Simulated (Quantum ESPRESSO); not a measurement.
# GaN (P6_3mc): zone-centre phonons, part 2 of 3

Aim: the zone-centre modes of GaN (P6_3mc).

Quantum ESPRESSO 7.5; DFT LDA, scalar-relativistic, plane waves, GBRV ultrasoft pseudopotentials.

So far. Step 2 (A first look): A gap of 2.0 eV opens on this mesh, so the crystal is taken as an insulator; the start stands at -3.8 GPa. Step 4 (Self-consistent run for the response): The cell stands at -0.17 GPa, close enough for phonons.

The database entry behind the starting cell differs from later determinations by our own check (about 0.3 % short, ideal inner coordinate), so it need not match the best structure at ambient conditions.

## Step 5: Linear response at Γ

At q = 0 one unit cell holds all displacements; symmetry groups them into irreducible representations that are solved one by one. The response to a field gives ε∞ and the Born charges, which polar modes need.

The input, ph.in:

```
phonons
&inputph
   prefix = 'x'
   outdir = './tmp'
   fildyn = 'g.dyn'
   tr2_ph = 1.0d-18
   epsil = .true.
/
0.000000000000 0.000000000000 0.000000000000
```

Command:

```bash
$ OMP_NUM_THREADS=1 mpirun -n 4 ph.x -nk 4 -in ph.in > ph.out
```

Log:

```text
[banners, grids, parts of the stress and lines that vanish by symmetry left out]
[banner, memory and clock lines left out]
Program PHONON v.7.5

     ./tmp/x.save/

     IMPORTANT: XC functional enforced from input :
     Exchange-correlation= PZ
                           (   1   1   0   0   0   0   0)
     Any further DFT definition will be discarded
     Please, verify this is what you really want

     G-vector sticks info

     Check: negative core charge=   -0.000001
     Reading collected, re-writing distributed wavefunctions in ./tmp/

     Number and degeneracy of irreps per q-point
       N         xq(1)         xq(2)         xq(3)   N irreps
       1   0.000000000   0.000000000   0.000000000       8
        1   1   1   1   2   2   2   2

     Calculation of q =    0.0000000   0.0000000   0.0000000

     phonons

     bravais-lattice index     =            4
     lattice parameter (alat)  =       5.9629  a.u.
     unit-cell volume          =     299.3976 (a.u.)^3
     number of atoms/cell      =            4
     number of atomic types    =            2
     kinetic-energy cut-off    =      50.0000  Ry
     charge density cut-off    =     400.0000  Ry
     convergence threshold     =      1.0E-18
     beta                      =       0.7000
     number of iterations used =            4
     Exchange-correlation= PZ
                           (   1   1   0   0   0   0   0)

     celldm(1)=    5.96289  celldm(2)=    0.00000  celldm(3)=    1.63060
     celldm(4)=    0.00000  celldm(5)=    0.00000  celldm(6)=    0.00000

     crystal axes: (cart. coord. in units of alat)
               a(1) = (  1.0000  0.0000  0.0000 )
               a(2) = ( -0.5000  0.8660  0.0000 )
               a(3) = (  0.0000  0.0000  1.6306 )

     reciprocal axes: (cart. coord. in units 2 pi/alat)
               b(1) = (  1.0000  0.5774 -0.0000 )
               b(2) = (  0.0000  1.1547  0.0000 )
               b(3) = (  0.0000 -0.0000  0.6133 )

     Atoms inside the unit cell:

     Cartesian axes

     site n.  atom      mass           positions (alat units)
        1  Ga     69.7230   tau(    1) = (   -0.00000    0.57735   -0.00109  )
        2  Ga     69.7230   tau(    2) = (    0.50000    0.28868    0.81421  )
        3  N      14.0070   tau(    3) = (   -0.00000    0.57735    0.61256  )
        4  N      14.0070   tau(    4) = (    0.50000    0.28868    1.42786  )

     Computing dynamical matrix for
                    q = (   0.0000000   0.0000000   0.0000000 )

     13 Sym.Ops. (with q -> -q+G )

     G cutoff =  360.2582  (  40387 G-vectors)     FFT grid: ( 40, 40, 64)
     G cutoff =  180.1291  (  14377 G-vectors)  smooth grid: ( 27, 27, 48)
     number of k points=    48
                       cart. coord. in units 2pi/alat
        k(    1) = (   0.0000000   0.0000000   0.0000000), wk =   0.0041152
        k(    2) = (   0.0000000   0.0000000   0.1022119), wk =   0.0082305
        k(    3) = (   0.0000000   0.0000000   0.2044238), wk =   0.0082305
        [... further k-points left out ...]

     PseudoPot. # 1 for Ga read from file:
     ./pseudo/Ga.upf
     Pseudo is Ultrasoft + core correction, Zval = 19.0
     Using radial grid of  871 points,  6 beta functions with:
                l(1) =   0
                l(2) =   0
                l(3) =   1
                l(4) =   1
                l(5) =   2
                l(6) =   2
     Q(r) pseudized with  8 coefficients,  rinner =    1.250   1.250   1.250
                                                       1.250   1.250

     PseudoPot. # 2 for N  read from file:
     ./pseudo/N.upf
     Pseudo is Ultrasoft + core correction, Zval =  5.0
     Using radial grid of  729 points,  4 beta functions with:
                l(1) =   0
                l(2) =   0
                l(3) =   1
                l(4) =   1
     Q(r) pseudized with  8 coefficients,  rinner =    0.900   0.900   0.900

     Mode symmetry, C_6v (6mm)  point group:

     Electric field:
     Dielectric constant
     Born effective charges as d Force / d E

     Atomic displacements:
     There are    8 irreducible representations

     Representation     1      1 modes -  To be done

     Representation     2      1 modes -  To be done

     Representation     3      1 modes -  To be done

     Representation     4      1 modes -  To be done

     Representation     5      2 modes -  To be done

     Representation     6      2 modes -  To be done

     Representation     7      2 modes -  To be done

     Representation     8      2 modes -  To be done

     Alpha used in Ewald sum =   2.8000

     Electric Fields Calculation

      iter #   1   av.it.:   9.9
      thresh= 1.000E-02 alpha_mix =  0.700 |ddv_scf|^2 =  2.537E-08

      iter #   2   av.it.:  21.2
      thresh= 1.593E-05 alpha_mix =  0.700 |ddv_scf|^2 =  3.479E-10

      iter #   3   av.it.:  21.9
      thresh= 1.865E-06 alpha_mix =  0.700 |ddv_scf|^2 =  8.819E-11

      iter #   4   av.it.:  20.1
      thresh= 9.391E-07 alpha_mix =  0.700 |ddv_scf|^2 =  1.981E-11

      iter #   5   av.it.:  19.8
      thresh= 4.450E-07 alpha_mix =  0.700 |ddv_scf|^2 =  1.204E-13

      iter #   6   av.it.:  21.2
      thresh= 3.471E-08 alpha_mix =  0.700 |ddv_scf|^2 =  1.211E-14

      iter #   7   av.it.:  20.2
      thresh= 1.101E-08 alpha_mix =  0.700 |ddv_scf|^2 =  3.170E-15

      iter #   8   av.it.:  19.6
      thresh= 5.631E-09 alpha_mix =  0.700 |ddv_scf|^2 =  5.043E-18

      iter #   9   av.it.:  21.7
      thresh= 2.246E-10 alpha_mix =  0.700 |ddv_scf|^2 =  1.274E-19

     End of electric fields calculation

          Dielectric constant in cartesian axis

          (       5.648572808       0.000000000       0.000000000 )
          (      -0.000000000       5.648572808       0.000000000 )
          (       0.000000000       0.000000000       5.800546349 )

          Effective charges (d Force / dE) in cartesian axis without acoustic sum rule applied (asr)

           atom    1  Ga    Mean Z*:        2.63779
      Ex  (        2.59262       -0.00000        0.00000 )
      Ey  (       -0.00000        2.59262       -0.00000 )
      Ez  (        0.00000        0.00000        2.72813 )
           atom    2  Ga    Mean Z*:        2.63779
      Ex  (        2.59262       -0.00000        0.00000 )
      Ey  (        0.00000        2.59262       -0.00000 )
      Ez  (        0.00000       -0.00000        2.72813 )
           atom    3  N     Mean Z*:       -2.64088
      Ex  (       -2.59681        0.00000       -0.00000 )
      Ey  (        0.00000       -2.59681       -0.00000 )
      Ez  (        0.00000        0.00000       -2.72902 )
           atom    4  N     Mean Z*:       -2.64088
      Ex  (       -2.59681       -0.00000       -0.00000 )
      Ey  (        0.00000       -2.59681        0.00000 )
      Ez  (       -0.00000       -0.00000       -2.72902 )

          Effective charges Sum: Mean:       -0.00618
             -0.00837       -0.00000        0.00000
             -0.00000       -0.00837        0.00000
              0.00000       -0.00000       -0.00178

          Effective charges (d Force / dE) in cartesian axis with asr applied:
           atom    1  Ga    Mean Z*:        2.63934
      E*x (        2.59472       -0.00000        0.00000 )
      E*y (       -0.00000        2.59472       -0.00000 )
      E*z (        0.00000        0.00000        2.72858 )
           atom    2  Ga    Mean Z*:        2.63934
      E*x (        2.59472       -0.00000        0.00000 )
      E*y (        0.00000        2.59472       -0.00000 )
      E*z (        0.00000       -0.00000        2.72858 )
           atom    3  N     Mean Z*:       -2.63934
      E*x (       -2.59472        0.00000       -0.00000 )
      E*y (        0.00000       -2.59472        0.00000 )
      E*z (       -0.00000       -0.00000       -2.72858 )
           atom    4  N     Mean Z*:       -2.63934
      E*x (       -2.59472        0.00000       -0.00000 )
      E*y (        0.00000       -2.59472        0.00000 )
      E*z (       -0.00000       -0.00000       -2.72858 )

     Representation #   1 mode #   1

     Self-consistent Calculation

      iter #   1   av.it.:   8.2
      thresh= 1.000E-02 alpha_mix =  0.700 |ddv_scf|^2 =  1.111E-06

      iter #   2   av.it.:  17.6
      thresh= 1.054E-04 alpha_mix =  0.700 |ddv_scf|^2 =  1.194E-08

      iter #   3   av.it.:  18.3
      thresh= 1.093E-05 alpha_mix =  0.700 |ddv_scf|^2 =  1.482E-10

      iter #   4   av.it.:  19.1
      thresh= 1.217E-06 alpha_mix =  0.700 |ddv_scf|^2 =  3.853E-11

      iter #   5   av.it.:  18.9
      thresh= 6.207E-07 alpha_mix =  0.700 |ddv_scf|^2 =  1.051E-13

[...]
End of self-consistent calculation

     Convergence has been achieved

     Representation #   2 mode #   2

     Self-consistent Calculation

[...]
End of self-consistent calculation

     Convergence has been achieved

     Representation #   3 mode #   3

     Self-consistent Calculation

[...]
End of self-consistent calculation

     Convergence has been achieved

     Representation #   4 mode #   4

     Self-consistent Calculation

[...]
End of self-consistent calculation

     Convergence has been achieved

     Representation #   5 modes #   5   6

     Self-consistent Calculation

[...]
End of self-consistent calculation

     Convergence has been achieved

     Representation #   6 modes #   7   8

     Self-consistent Calculation

[...]
End of self-consistent calculation

     Convergence has been achieved

     Representation #   7 modes #   9  10

     Self-consistent Calculation

[...]
End of self-consistent calculation

     Convergence has been achieved

     Representation #   8 modes #  11  12

     Self-consistent Calculation

      iter #   1   av.it.:   8.6
      thresh= 1.000E-02 alpha_mix =  0.700 |ddv_scf|^2 =  3.384E-07

      iter #   2   av.it.:  19.9
      thresh= 5.818E-05 alpha_mix =  0.700 |ddv_scf|^2 =  6.172E-09

      iter #   3   av.it.:  20.2
      thresh= 7.856E-06 alpha_mix =  0.700 |ddv_scf|^2 =  6.580E-12

      iter #   4   av.it.:  21.1
      thresh= 2.565E-07 alpha_mix =  0.700 |ddv_scf|^2 =  1.811E-13

      iter #   5   av.it.:  21.0
      thresh= 4.256E-08 alpha_mix =  0.700 |ddv_scf|^2 =  1.079E-15

      iter #   6   av.it.:  21.4
      thresh= 3.285E-09 alpha_mix =  0.700 |ddv_scf|^2 =  6.668E-18

      iter #   7   av.it.:  21.0
      thresh= 2.582E-10 alpha_mix =  0.700 |ddv_scf|^2 =  2.121E-19

     End of self-consistent calculation

     Convergence has been achieved

     Number of q in the star =    1
     List of q in the star:
          1   0.000000000   0.000000000   0.000000000

          Dielectric constant in cartesian axis

          (       5.648572808       0.000000000       0.000000000 )
          (      -0.000000000       5.648572808       0.000000000 )
          (       0.000000000       0.000000000       5.800546349 )

          Effective charges (d Force / dE) in cartesian axis without acoustic sum rule applied (asr)

           atom    1  Ga    Mean Z*:        2.63779
      Ex  (        2.59262       -0.00000        0.00000 )
      Ey  (       -0.00000        2.59262       -0.00000 )
      Ez  (        0.00000        0.00000        2.72813 )
           atom    2  Ga    Mean Z*:        2.63779
      Ex  (        2.59262       -0.00000        0.00000 )
      Ey  (        0.00000        2.59262       -0.00000 )
      Ez  (        0.00000       -0.00000        2.72813 )
           atom    3  N     Mean Z*:       -2.64088
      Ex  (       -2.59681        0.00000       -0.00000 )
      Ey  (        0.00000       -2.59681       -0.00000 )
      Ez  (        0.00000        0.00000       -2.72902 )
           atom    4  N     Mean Z*:       -2.64088
      Ex  (       -2.59681       -0.00000       -0.00000 )
      Ey  (        0.00000       -2.59681        0.00000 )
      Ez  (       -0.00000       -0.00000       -2.72902 )

          Effective charges Sum: Mean:       -0.00618
             -0.00837       -0.00000        0.00000
             -0.00000       -0.00837        0.00000
              0.00000       -0.00000       -0.00178

          Effective charges (d Force / dE) in cartesian axis with asr applied:
           atom    1  Ga    Mean Z*:        2.63934
      E*x (        2.59472       -0.00000        0.00000 )
      E*y (       -0.00000        2.59472       -0.00000 )
      E*z (        0.00000        0.00000        2.72858 )
           atom    2  Ga    Mean Z*:        2.63934
      E*x (        2.59472       -0.00000        0.00000 )
      E*y (        0.00000        2.59472       -0.00000 )
      E*z (        0.00000       -0.00000        2.72858 )
           atom    3  N     Mean Z*:       -2.63934
      E*x (       -2.59472        0.00000       -0.00000 )
      E*y (        0.00000       -2.59472        0.00000 )
      E*z (       -0.00000       -0.00000       -2.72858 )
           atom    4  N     Mean Z*:       -2.63934
      E*x (       -2.59472        0.00000       -0.00000 )
      E*y (        0.00000       -2.59472        0.00000 )
      E*z (       -0.00000       -0.00000       -2.72858 )

     Diagonalizing the dynamical matrix

     q = (    0.000000000   0.000000000   0.000000000 )

 **************************************************************************
     freq (    1) =      -0.262397 [THz] =      -8.752608 [cm-1]
     freq (    2) =      -0.255796 [THz] =      -8.532428 [cm-1]
     freq (    3) =      -0.255796 [THz] =      -8.532428 [cm-1]
     freq (    4) =       4.161850 [THz] =     138.824374 [cm-1]
     freq (    5) =       4.161850 [THz] =     138.824374 [cm-1]
     freq (    6) =      10.073246 [THz] =     336.007324 [cm-1]
     freq (    7) =      16.131874 [THz] =     538.101408 [cm-1]
     freq (    8) =      16.777573 [THz] =     559.639610 [cm-1]
     freq (    9) =      16.777573 [THz] =     559.639610 [cm-1]
     freq (   10) =      17.062346 [THz] =     569.138601 [cm-1]
     freq (   11) =      17.062346 [THz] =     569.138601 [cm-1]
     freq (   12) =      20.925800 [THz] =     698.009538 [cm-1]
 **************************************************************************

     Mode symmetry, C_6v (6mm)  point group:

     freq (   1-   1) =         -8.8  [cm-1]   --> A_1             I+R
     freq (   2-   3) =         -8.5  [cm-1]   --> E_1             I+R
     freq (   4-   5) =        138.8  [cm-1]   --> E_2             R
     freq (   6-   6) =        336.0  [cm-1]   --> B_1
     freq (   7-   7) =        538.1  [cm-1]   --> A_1             I+R
     freq (   8-   9) =        559.6  [cm-1]   --> E_1             I+R
     freq (  10-  11) =        569.1  [cm-1]   --> E_2             R
     freq (  12-  12) =        698.0  [cm-1]   --> B_1
```

The job ended after 15 min (4 MPI ranks of Arm Neoverse V1, shared host; 58 min of CPU time).

This step gave:

* miss of the charge sum rule: 0.008380 e
* largest acoustic frequency at the zone centre before the sum rule: -8.75 cm⁻¹
* highest optical zone-centre mode (no LO-TO term): 698.0 cm⁻¹
* lowest optical zone-centre mode: 138.8 cm⁻¹
* mean high-frequency dielectric constant: 5.699
* largest Born charge in size (third of the trace): 2.641 e

Born charge (rows field, columns displacement), before the sum rule (e), principal values of the symmetric part by kind of site:

```
atom  atoms with these values    low  middle   high   mean
 Ga1                        2   2.59    2.59   2.73   2.64
  N3                        2  -2.73   -2.60  -2.60  -2.64
```

In full for N3:

```
-2.60  0.00  0.00
 0.00 -2.60  0.00
 0.00  0.00 -2.73
```

High-frequency dielectric tensor:

```
5.65 0.00 0.00
0.00 5.65 0.00
0.00 0.00 5.80
```

The acoustic modes at Γ come out as far as 8.8 cm⁻¹ from zero, where they should vanish, a small numerical error; the Born charges miss their sum rule by 0.0084 e, which is good.

## Step 6: Zone-centre analysis

A rigid shift of the crystal must cost nothing, but grids and finite bases break this; the acoustic sum rule is imposed before the matrix is diagonalised again. With Born charges the intensities follow, and the static dielectric tensor.

The input, dynmat.in:

```
&input
   fildyn = 'g.dyn'
   asr = 'crystal'
   fileig = 'dynmat.eig'
   lperm = .true.
/
```

Command:

```bash
$ dynmat.x -in dynmat.in > dynmat.out
```

Log:

```text
[banner, memory and clock lines left out]
Program DYNMAT v.7.5

     Reading Dynamical Matrix from file g.dyn
     ...Force constants read
     ...epsilon and Z* read
     Acoustic Sum Rule: || Z*(ASR) - Z*(orig)|| =    5.987010E-03
     Acoustic Sum Rule: ||dyn(ASR) - dyn(orig)||=    4.892572E-04
     A direction for q was not specified:TO-LO splitting will be absent

     Polarizability (A^3 units)
     multiply by 0.389649 for Clausius-Mossotti correction
        16.412001   -0.000000    0.000000
         0.000000   16.412001    0.000000
         0.000000    0.000000   16.948551

     IR activities are in (D/A)^2/amu units

# mode   [cm-1]    [THz]      IR
    1     -0.00   -0.0000    0.0000
    2     -0.00   -0.0000    0.0000
    3      0.00    0.0000    0.0000
    4    138.82    4.1619    0.0000
    5    138.82    4.1619    0.0000
    6    336.01   10.0732    0.0000
    7    538.09   16.1316   29.4531
    8    559.61   16.7767   26.6341
    9    559.61   16.7767   26.6341
   10    569.14   17.0623    0.0000
   11    569.14   17.0623    0.0000
   12    698.01   20.9258    0.0000

Electronic dielectric permittivity tensor (relative, adimensional)
         5.648573   -0.000000    0.000000
         0.000000    5.648573    0.000000
         0.000000    0.000000    5.800546

 ... with zone-center polar mode contributions
         9.737099   -0.000000   -0.000000
        -0.000000    9.737099    0.000000
        -0.000000    0.000000   10.690657

[end of the log left out, with the tail of the file of modes that dynmat.x writes under the same name]
```

Run time: 0.45 s. Hardware: 1 thread.

Read from the output:

```yaml
mean_static_dielectric_constant: 10.05
```

Unit eigenvectors of the mass-weighted matrix after the sum rule; no LO-TO term. The modes at Γ (shares of kinetic energy by element, %):

```csv
mode,frequency (cm⁻¹),symmetry,Ga %,N %
1,0.0,acoustic,83,17
2,0.0,acoustic,83,17
3,0.0,acoustic,83,17
4,138.8,E2,88,12
5,138.8,E2,88,12
6,336.0,B1,100,0
7,538.1,A1,17,83
8,559.6,E1,17,83
9,559.6,E1,17,83
10,569.1,E2,12,88
11,569.1,E2,12,88
12,698.0,B1,0,100
```

Displacements in mode 5 (138.8 cm⁻¹), the largest set to 1:
```
Ga1  0.03  1.00  0.00
Ga2 -0.03 -1.00  0.00
N3  -0.02 -0.82  0.00
N4   0.02  0.82  0.00
```

Displacements in mode 6 (336.0 cm⁻¹), the largest set to 1:
```
Ga1  0.00  0.00  1.00
Ga2  0.00  0.00 -1.00
N3   0.00  0.00  0.12
N4   0.00  0.00 -0.12
```

Degenerate modes summed, no LO-TO term. Lines of the infrared spectrum (strongest = 100):

| position (cm⁻¹) | lines merged | label | IR intensity, relative |
| --- | --- | --- | --- |
| 139 | 2 | E2 | 0.0 |
| 336 | 1 | B1 | 0.0 |
| 538 | 1 | A1 | 55 |
| 560 | 2 | E1 | 100 |
| 569 | 2 | E2 | 0.0 |
| 698 | 1 | B1 | 0.0 |

(Part 2 of 3 ends here.)

[Host names and launcher messages were left out of these logs when they were recorded.]

[Logs are printed without paths, hosts, clocks, repeated set-up lines and the standing remarks that a program may print on its own settings, such as how far it seeks lower states.]

[Hosts, paths, dates, database ids (printed as entryN), source tags and the programs' standing remarks are cut or masked in the printed files.]
